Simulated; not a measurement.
# The complex V_C-Si_C in C (Fd-3m) at charge +1

Aim: the structure, spin and electronic states of V_C-Si_C in C (Fd-3m) with charge +1. The model is a cell of 128 host atoms with 1 site emptied and Si put on another atom's site.

Program: an electronic-structure code. Level of theory: plane-wave PAW DFT, PBEsol; relaxation and single points of a defect supercell at fixed charge in a uniform background. Results are calculated unless marked as measured.

## Step 1: The structure

The cell holds 127 atoms: 126 C and 1 Si. Its edges and angles: a = 10.052 Å, b = 10.052 Å, c = 10.052 Å, α = 60.0°, β = 60.0°, γ = 60.0°. It derives from C (space group Fd-3m). Nearest the centre at fractional (0.406, 0.531, 0.531): Si54 at 0.77 Å, C53 at 1.94 Å, C85 at 1.94 Å, C84 at 1.94 Å, C55 at 1.94 Å, C78 at 1.94 Å, C61 at 1.94 Å, C56 at 2.63 Å. The cell carries charge +1.

Known beforehand: the electronic dielectric constant, 5.87, and the static one, 5.87, from a response run on this crystal (DFPT, PBEsol) at that run's own cell.

The cell's shortest repeat is 10.1 Å.

Spin is on, and the cell's moment is fixed at 1 μB.

## Step 2: Relaxation, PBEsol

Each atom starts 0.05 Å or so off its site in a random direction: a symmetric start keeps its symmetry, and would miss off-centre moves and Jahn–Teller distortions. Forces are taken at one point at (¼, ¼, ¼). The cell holds 1 electron fewer than the neutral one, with a uniform background that keeps it neutral on the whole. The electron count is odd, so at least one spin is unpaired; this run locks the moment at 1 μB.

Contents of qp1_M1.relax/input.yaml:

```yaml
crystal:
  lattice:
    - [0.0, 1.77688093, 1.77688093]
    - [1.77688093, 0.0, 1.77688093]
    - [1.77688093, 1.77688093, 0.0]
  atoms:
    - { symbol: C, position: [0.0, 0.0, 0.0] }
    - { symbol: C, position: [0.25, 0.25, 0.25] }
  supercell: [4, 4, 4]
  defects: [{ vacancy: 84 }, { substitution: { at: 53, symbol: Si } }]
total_charge: 1
basis:
  ecutwfc: 420
  xc_grid: 2
hamiltonian:
  xc: pbesol
  pseudopotentials: { kind: paw, paw: { folder: soft_1 }, xc_functional: pbe }
kpoints:
  mp_grid: { grid: [1, 1, 1], shift: [0.25, 0.25, 0.25] }
magnetization:
  spin_polarized: true
  initial_magnetization: 1
  spin_locking: { lock_magnetization: hard }
scf:
  occupations: { method: fixed }
  max_iter: 80
output:
  forces: true
  charged_corrections:
    epsilon: 5.87
    static_epsilon: 5.87
    defect_position: [0.40625, 0.53125, 0.53125]
relax:
  f_tol: 0.02
  max_steps: 80
  random_displacement: { amplitude: 0.05, seed: 2392 }
checkpoint:
  write: "../qp1_M1.relax.run"
  compress: false
  write_wavefunctions: true
  write_every: 100000
```

Launch:

```
dft run input.yaml --threads 4 --pin off --max-ram 15073MiB --backend cpu --events-out ev --progress --plain --runs-dir out
```

Numbers of over 12 decimals in the logs are rounded to 6 here.

Log:

```text
[... repeated set-up lines and file paths are left out, and long positions are rounded to six places ...]
Engine: dft, aarch64-unknown-linux-gnu
Pseudopotentials: kind: paw
Pseudopotential: C, paw, valence charge 4, recommended cutoff 420 eV (normal), soft_1/C.paw
Pseudopotential: Si, paw, valence charge 4, recommended cutoff 420 eV (normal), soft_1/Si.paw
Functional definition: PBEsol
  exchange = pbesol_x
  correlation = pbesol_c
Crystal: 127 atoms, lattice volume = 718.100 Å³
Basis set: ecut = 420 eV, 14163 PW (Γ), exchange–correlation on 144×144×144 points (8 copies of the dense FFT grid, shifted against one another)
Bands: 381, of which v1, the nominal top of the filled ones, is band 254 counted from 1 (253 counted from 0)
Symmetry: 1 space group operations
k-points: 1
Non-local potential: C, projectors of the file, l = 0: 2, l = 1: 2, l = 2: 1
Non-local potential: Si, projectors of the file, l = 0: 2, l = 1: 2, l = 2: 1
PAW form: soft (Blöchl's): semilocal exchange-correlation on the pseudo side does not see the compensation charge
PAW frozen core: C, regenerated for the run's functional, and the local potential with it (the file was generated under x = pbe(κ = 0.804, μ = 0.219515), c = pbe(β = 0.066725))
PAW frozen core: Si, regenerated for the run's functional, and the local potential with it (the file was generated under x = pbe(κ = 0.804, μ = 0.219515), c = pbe(β = 0.066725))
PAW one-centre angular grid: C, 110 points (default); XC on 64 Gauss nodes
PAW one-centre angular grid: Si, 110 points (default); XC on 64 Gauss nodes
Initial density: superposition of atomic densities (chi_scale 0.1, normalization cell, long waves kept (reshape's long-wave potential 0.16 eV rms))
Starting moments: Σ|m| = 1 μB on 127 of 127 sites
Initial wavefunctions: pseudopotential atomic-orbital guess
Functional: x = pbesol(κ = 0.804, μ = 0.123457), c = pbesol(β = 0.046)
SCF iter   1: F=—  HF=-31734.967897 eV  |F-HF|=—  |Δ(HF+E_count)|=         —  Δρ=7.17e-2 (↑7.15e-2 ↓7.17e-2)  dr2=1.07e2  dr2_m=1.95e-1  M=1.000 μB ∫|m|=1.003 μB  β_m=0.30  ethr=3.10e-3  ⟨swp⟩=5.0  Hψ=2584  notcnv=0  defer=248
preconditioner: auto → Resta (q_TF=auto, 2.575 Å⁻¹)  ε∞=4.3  [insulator: Δε(μ)=0.329 eV  Ē_g=17.110 eV  n_scr=180 (ndim 8)  ℏωp=31.2 eV  f_vac=0.000  ε∞_Penn≈4.3]
spin=Collinear: Resta preconditioning applied to the charge; magnetization (m = ρ↑ − ρ↓) channel mixes plain (no charge-response kernel on spin).
SCF iter   2: F=—  HF=-31715.378482 eV  |F-HF|=—  |Δ(HF+E_count)|=    1.96e1  Δρ=5.14e-2 (↑5.13e-2 ↓5.14e-2)  dr2=5.49e1  dr2_m=1.09e-1  M=1.000 μB ∫|m|=1.014 μB  β_m=0.65  ethr=3.10e-3  ⟨swp⟩=3.5  Hψ=1290  notcnv=0  defer=251
SCF iter   3: F=—  HF=-31694.367972 eV  |F-HF|=—  |Δ(HF+E_count)|=    2.10e1  Δρ=5.28e-3 (↑5.28e-3 ↓4.75e-3)  dr2=5.51e-1  dr2_m=5.77e-3  M=1.000 μB ∫|m|=1.122 μB  β_m=0.68  ethr=3.10e-3  ⟨swp⟩=3.0  Hψ=1042  notcnv=0  defer=251
SCF iter   4: F=—  HF=-31694.415629 eV  |F-HF|=—  |Δ(HF+E_count)|=   4.77e-2  Δρ=2.99e-3 (↑2.99e-3 ↓2.13e-3)  dr2=1.85e-1  dr2_m=3.28e-3  M=1.000 μB ∫|m|=1.161 μB  β_m=0.68  ethr=1.09e-4  ⟨swp⟩=3.5  Hψ=1210  notcnv=0  defer=251
SCF iter   5: F=—  HF=-31694.427808 eV  |F-HF|=—  |Δ(HF+E_count)|=   1.22e-2  Δρ=1.13e-3 (↑1.13e-3 ↓8.85e-4)  dr2=2.34e-2  dr2_m=5.11e-4  M=1.000 μB ∫|m|=1.168 μB  β_m=0.70  ethr=3.66e-5  ⟨swp⟩=3.0  Hψ=827  notcnv=0  defer=251
SCF iter   6: F=—  HF=-31694.432855 eV  |F-HF|=—  |Δ(HF+E_count)|=   5.05e-3  Δρ=2.71e-4 (↑2.16e-4 ↓2.71e-4)  dr2=1.05e-3  dr2_m=3.02e-5  M=1.000 μB ∫|m|=1.179 μB  β_m=0.73  ethr=4.62e-6  ⟨swp⟩=3.5  Hψ=958  notcnv=0  defer=251
SCF iter   7: F=—  HF=-31694.432726 eV  |F-HF|=—  |Δ(HF+E_count)|=   1.30e-4  Δρ=1.00e-4 (↑1.00e-4 ↓6.25e-5)  dr2=2.25e-4  dr2_m=8.16e-6  M=1.000 μB ∫|m|=1.185 μB  β_m=0.70  ethr=2.06e-7  ⟨swp⟩=2.5  Hψ=1263  notcnv=0  defer=251
SCF iter   8: F=—  HF=-31694.432739 eV  |F-HF|=—  |Δ(HF+E_count)|=   1.28e-5  Δρ=2.92e-5 (↑2.79e-5 ↓2.92e-5)  dr2=6.52e-6  dr2_m=2.62e-6  M=1.000 μB ∫|m|=1.187 μB  β_m=0.74  ethr=1.97e-9  ⟨swp⟩=3.0  Hψ=2201  notcnv=0
SCF iter   9: F=—  HF=-31694.432746 eV  |F-HF|=—  |Δ(HF+E_count)|=   7.95e-6  Δρ=1.12e-5 (↑1.09e-5 ↓1.12e-5)  dr2=3.69e-7  dr2_m=6.55e-7  M=1.000 μB ∫|m|=1.188 μB  β_m=0.87  ethr=1.29e-9  ⟨swp⟩=3.0  Hψ=1602  notcnv=0
SCF iter  10: F=—  HF=-31694.432748 eV  |F-HF|=—  |Δ(HF+E_count)|=   1.17e-6  Δρ=4.37e-6 (↑4.37e-6 ↓4.03e-6)  dr2=1.00e-7  dr2_m=9.45e-8  M=1.000 μB ∫|m|=1.189 μB  β_m=0.94  ethr=7.28e-11  ⟨swp⟩=3.0  Hψ=1368  notcnv=0
SCF iter  11: F=-31694.432748 eV  HF=-31694.432748 eV  |F-HF|=9.38e-9  |Δ(HF+E_count)|=   1.18e-7  Δρ=1.78e-6 (↑1.78e-6 ↓1.07e-6)  dr2=2.30e-8  dr2_m=8.93e-9  M=1.000 μB ∫|m|=1.189 μB  ethr=1.97e-11  ⟨swp⟩=2.5  Hψ=1257  notcnv=0
SCF 1 converged in 11 iterations: F = -31694.432748 eV  dr2 = 2.30e-8
  greatest PAW one-centre occupation: 0.751 electrons in one spin orbital (limit 2), on the Si atom at site 53 (counted from 0), in its partial waves of l = 0
relax step   1: F+E_penalty+E_count = -31694.43274774 eV  Δ(F+E_penalty+E_count) = +0.000e0 eV  max|allowed force component| = 8.193e0 eV/Å  Δτ_max = 0.0000 Å  (11 SCF iters, dr2 threshold 1.00e-5 eV, accepted)
[... the SCF cycles and remarks between the steps are left out from here to the last step ...]
relax step   2: F+E_penalty+E_count = -31702.85747095 eV  Δ(F+E_penalty+E_count) = -8.425e0 eV  max|allowed force component| = 5.124e0 eV/Å  Δτ_max = 0.1207 Å  (8 SCF iters, dr2 threshold 1.00e-4 eV, accepted)
relax step   3: F+E_penalty+E_count = -31705.24220196 eV  Δ(F+E_penalty+E_count) = -2.385e0 eV  max|allowed force component| = 2.756e0 eV/Å  Δτ_max = 0.1492 Å  (8 SCF iters, dr2 threshold 1.00e-4 eV, accepted)
relax step   4: F+E_penalty+E_count = -31705.88595022 eV  Δ(F+E_penalty+E_count) = -6.437e-1 eV  max|allowed force component| = 1.759e0 eV/Å  Δτ_max = 0.2000 Å  (7 SCF iters, dr2 threshold 1.00e-4 eV, accepted)
relax step   5: F+E_penalty+E_count = -31706.26589139 eV  Δ(F+E_penalty+E_count) = -3.799e-1 eV  max|allowed force component| = 4.324e-1 eV/Å  Δτ_max = 0.1961 Å  (7 SCF iters, dr2 threshold 1.00e-4 eV, accepted)
relax step   6: F+E_penalty+E_count = -31706.31665478 eV  Δ(F+E_penalty+E_count) = -5.076e-2 eV  max|allowed force component| = 1.126e-1 eV/Å  Δτ_max = 0.0907 Å  (8 SCF iters, dr2 threshold 1.17e-5 eV, accepted)
relax step   7: F+E_penalty+E_count = -31706.31627335 eV  Δ(F+E_penalty+E_count) = +3.814e-4 eV  max|allowed force component| = 1.749e-1 eV/Å  Δτ_max = 0.0147 Å  (6 SCF iters, dr2 threshold 7.92e-7 eV, rejected (line search))
SCF iter   1: F=—  HF=-31706.320794 eV  |F-HF|=—  |Δ(HF+E_count)|=         —  Δρ=3.38e-4 (↑3.38e-4 ↓3.04e-4)  dr2=2.15e-3  dr2_m=5.00e-5  M=1.000 μB ∫|m|=1.104 μB  β_m=0.30  ethr=4.36e-6  ⟨swp⟩=5.5  Hψ=1433  notcnv=0  defer=251
SCF iter   2: F=—  HF=-31706.320400 eV  |F-HF|=—  |Δ(HF+E_count)|=   3.95e-4  Δρ=2.35e-4 (↑2.35e-4 ↓2.09e-4)  dr2=9.28e-4  dr2_m=2.62e-5  M=1.000 μB ∫|m|=1.104 μB  β_m=0.59  ethr=4.25e-7  ⟨swp⟩=2.0  Hψ=803  notcnv=0  defer=251
SCF iter   3: F=—  HF=-31706.320051 eV  |F-HF|=—  |Δ(HF+E_count)|=   3.48e-4  Δρ=3.72e-5 (↑3.72e-5 ↓3.48e-5)  dr2=3.79e-5  dr2_m=7.82e-7  M=1.000 μB ∫|m|=1.104 μB  β_m=0.59  ethr=1.83e-7  ⟨swp⟩=2.5  Hψ=995  notcnv=0  defer=251
SCF iter   4: F=—  HF=-31706.319377 eV  |F-HF|=—  |Δ(HF+E_count)|=   6.74e-4  Δρ=1.07e-5 (↑1.07e-5 ↓9.95e-6)  dr2=1.86e-6  dr2_m=9.69e-8  M=1.000 μB ∫|m|=1.104 μB  β_m=0.65  ethr=7.47e-9  ⟨swp⟩=2.0  Hψ=831  notcnv=0  defer=251
SCF iter   5: F=—  HF=-31706.319377 eV  |F-HF|=—  |Δ(HF+E_count)|=   3.44e-8  Δρ=3.72e-6 (↑3.72e-6 ↓3.19e-6)  dr2=1.60e-7  dr2_m=1.29e-8  M=1.000 μB ∫|m|=1.104 μB  β_m=0.74  ethr=3.66e-10  ⟨swp⟩=2.0  Hψ=993  notcnv=0  defer=251
iter 6 did not close the SCF: its close was put off for a magnetic moment that had not settled (scf_convergence_deferred on its scf_iter line)
SCF iter   6: F=-31706.319377 eV  HF=-31706.319377 eV  |F-HF|=3.25e-9  |Δ(HF+E_count)|=   7.56e-9  Δρ=7.23e-7 (↑6.58e-7 ↓7.23e-7)  dr2=9.15e-9  dr2_m=1.06e-9  M=1.000 μB ∫|m|=1.104 μB  β_m=0.75  ethr=1.97e-11  ⟨swp⟩=4.0  Hψ=1774  notcnv=0
SCF iter   7: F=-31706.319377 eV  HF=-31706.319377 eV  |F-HF|=1.35e-10  |Δ(HF+E_count)|=   1.27e-9  Δρ=2.27e-7 (↑2.27e-7 ↓2.07e-7)  dr2=7.03e-10  dr2_m=1.26e-10  M=1.000 μB ∫|m|=1.104 μB  ethr=1.80e-12  ⟨swp⟩=1.0  Hψ=1706  notcnv=0
SCF 8 converged in 7 iterations: F = -31706.319377 eV  dr2 = 7.03e-10
relax step   8: F+E_penalty+E_count = -31706.31937709 eV  Δ(F+E_penalty+E_count) = -2.722e-3 eV  max|allowed force component| = 1.805e-2 eV/Å  Δτ_max = 0.0071 Å  (7 SCF iters, accepted)
NSCF: frozen V_eff on 1 k-points
the band table was solved once a step of the walk had ended and its energy, with any forces and stress, was formed, with the checks that follow a solve (3614 applications of the Hamiltonian). They found nothing against the state; [...]
SCF converged after 7 iterations
Stability checked in part: among states of this total moment the steps that led to this state did not find it unstable. No probe was made; neither looks for a lower state of another moment (fixed_total_moment; see scf.lower_state_search)
Magnetization: 1.0000 μB (254.0000 up, 253.0000 down)
Absolute magnetization: 1.1094 μB (∫|ρ↑−ρ↓|, with the PAW one-centre terms)
Spin contamination: 0.0026 ħ² per cell (⟨S²⟩ above its minimum at these occupations)
Per-site moments (μB) at R_I (Å): [(0.000332368, 0.634105), (6.091047429621841e-7, 0.634257), (0.00102011, 0.633456), [... 124 left out ...]
Free energy (F): -31706.319377 eV
Harris-Foulkes:  -31706.319377 eV  (|F-HF|=1.35e-10)
Internal energy: -31706.319377 eV  (E = F + TS)
E sigma→0 (E₀):  -31706.319377 eV
Fermi energy:    13.697286 (↑ 13.697286, ↓ 13.115971) eV
--- Per-component energies (eV) ---
  E_band       = 2262.481829
  E_kinetic    = 11373.115025
  E_local      = -7067.011783  (includes V_loc(G=0)·N_el)
  E_nonlocal   = 2916.429399
  E_hartree    = 1735.303520
  E_xc         = -6026.810221
  E_vxc        = -7444.680717  (∫ρ·V_xc dr)
  E_paw        = -12603.899151  (= ΣΔE_a)
  E_vpaw       = -985.979511  (= ΣTr[D̂ρ^β])
  E_aug_tail   = 0.002593  (compensation charges beyond the density's cutoff)
  E_ewald      = -22036.138981
  E_core_change = 2.690222  (= ΣΔE_core)
  E_smearing   = -0.000000  (= −TS)
  E_closure    = 0.000000  (closes the sum)
  E_deformation_potential = 21.817557  (in the stress; not in F)
  Σ components = -31706.319377   (vs F -31706.319377, Δ=0.00e0)
--- Forces (eV/Å), atoms counted from 1 ---
  atom   1  C      0.00169257    -0.00114588    -0.00168833
  atom   2  C     -0.00413795     0.00066294    -0.00032063
  [... 50 atoms left out ...]
  atom  53  C      0.00634044     0.01251029     0.01111329
  atom  54  Si     0.00760949     0.00398188     0.00157529
  atom  55  C      0.00753693     0.01757635    -0.00308230
  [... 5 atoms left out ...]
  atom  61  C      0.00972401    -0.00326172     0.01478849
  [... 16 atoms left out ...]
  atom  78  C     -0.00322527    -0.00183886    -0.00051051
  atom  79  C      0.00397780    -0.00235721     0.00378670
  [... 4 atoms left out ...]
  atom  84  C     -0.00971744    -0.00354434    -0.00518485
  atom  85  C      0.01805286     0.00200403    -0.00693643
  atom  86  C      0.00313919    -0.01354229    -0.01074874
  [... 5 atoms left out ...]
  atom  92  C      0.00636337    -0.01012690    -0.01209415
  [... 35 atoms left out ...]
  max |Σ_I F_I| component: 1.61e-6 eV/Å
--- Charged-cell corrections in eV (Makov–Payne, q = +1.000 e, ε = 5.870) ---
  F (periodic)     = -31706.319377  (uncorrected; the corrections below are reported, never added to it)
  E_corr1          = +0.395605  (monopole, q²α_M/2εL)
  F Makov-Payne    = -31705.923772  (F + E_corr1; no measured alignment; for a localised charge, not one spread in a band: unchecked)
  no potential alignment in this run, which stands beside a crystal: run the host's input off dft write-host-input, and read the two finished runs by dft place-levels (neither reads a slab, a wire or a sheet, whose cell leaves a vacuum)
--- Band table (eV) ---
  k-point 0 ↑: bands = ["-8.0410", "-7.1833", "-6.6634", "-6.6096", [... 373 left out ...] "24.3131", "24.3229", "24.4610", "24.4683"]
  k-point 0 ↓: bands = ["-8.0325", "-7.1749", "-6.6546", "-6.6035", [... 373 left out ...] "24.3211", "24.3354", "24.4697", "24.4855"]
--- Relaxed structure (8 steps of the walk, 7 accepted, 0 SCFs on fresh bases) ---
  F+E_penalty+E_count = -31706.31937709 eV   max|allowed force component| = 1.805e-2 eV/Å
  atoms:
    - { symbol: C, position: [-0.000605, 0.000339, 0.000468] }
    - { symbol: C, position: [0.062163, 0.062700, 0.062826] }
    [... 50 atoms left out ...]
    - { symbol: C, position: [0.254510, 0.493236, 0.493366] }
    - { symbol: Si, position: [0.405782, 0.531520, 0.531645] }
    - { symbol: C, position: [0.252803, 0.493829, 0.761632] }
    [... 5 atoms left out ...]
    - { symbol: C, position: [0.252815, 0.761504, 0.493954] }
    [... 16 atoms left out ...]
    - { symbol: C, position: [0.558649, 0.301544, 0.569492] }
    - { symbol: C, position: [0.498537, 0.247157, 0.754229] }
    [... 4 atoms left out ...]
    - { symbol: C, position: [0.558646, 0.569367, 0.301699] }
    - { symbol: C, position: [0.556960, 0.569852, 0.569952] }
    - { symbol: C, position: [0.498782, 0.501273, 0.754425] }
    [... 5 atoms left out ...]
    - { symbol: C, position: [0.498792, 0.754298, 0.501393] }
    [... 35 atoms left out ...]
```

It took 5.1 min on 4 threads of Arm Neoverse V2, shared host; peak memory 3.2 GiB; 20 min of CPU time.

Step by step:

```csv
step,energy less that of the first step (eV),largest force component (eV/Å)
1,0.0000,8.1928
2,-8.4247,5.1242
3,-10.8095,2.7557
4,-11.4532,1.7592
5,-11.8331,0.4324
6,-11.8839,0.1126
7,-11.8835,0.1749
8,-11.8866,0.0181
```

Relaxation step 7 was tried and not accepted.

The atoms that moved most (Å, from the sites as typed, ahead of the random displacement, the mean shift of all atoms taken out):

```
atom      dx      dy      dz  length
Si54  -0.441   0.441   0.441   0.764
 C78  -0.030   0.019  -0.107   0.113
 C84  -0.030  -0.107   0.019   0.113
 C61   0.037  -0.026   0.100   0.109
 C55   0.037   0.100  -0.026   0.109
 C85   0.103   0.011   0.011   0.104
 C53  -0.097  -0.018  -0.018   0.100
C114   0.036  -0.021  -0.035   0.055
```

The largest force component ends at 0.0181 eV/Å, within the tolerance of 0.02 eV/Å. The energy fell by 11.89 eV, counted from the randomly displaced start.

Neighbours of the ideal centre at the end:

```
atom  distance (Å)
Si54         0.005
 C85         1.981
 C53         1.982
 C84         1.996
 C78         1.997
 C61         2.004
 C55         2.005
 C90         2.657
 C79         2.659
 C60         2.659
 C83         2.659
 C77         2.660
 C48         2.661
 C52         2.664
 C46         2.664
 C92         2.667
```

Among the atoms that came to bonding distance: C78–Si54 2.00 Å (from 2.51); C84–Si54 2.00 Å (from 2.51); C85–Si54 1.98 Å (from 2.51).

(Continued in part 2 of 2.)

[Logs are printed without paths, hosts, clocks, repeated set-up lines and the standing remarks that a program may print on its own settings, such as how far it seeks lower states.]

[Hosts, paths, dates, database ids (printed as entryN), source tags and the programs' standing remarks are cut or masked in the printed files.]

[A defect's name tells the site on which it was built; relaxed atoms can leave that site.]

[For some hosts the program warned that the k-mesh of the response run may be too coarse for force constants and the static dielectric constant; such warnings are not shown here.]
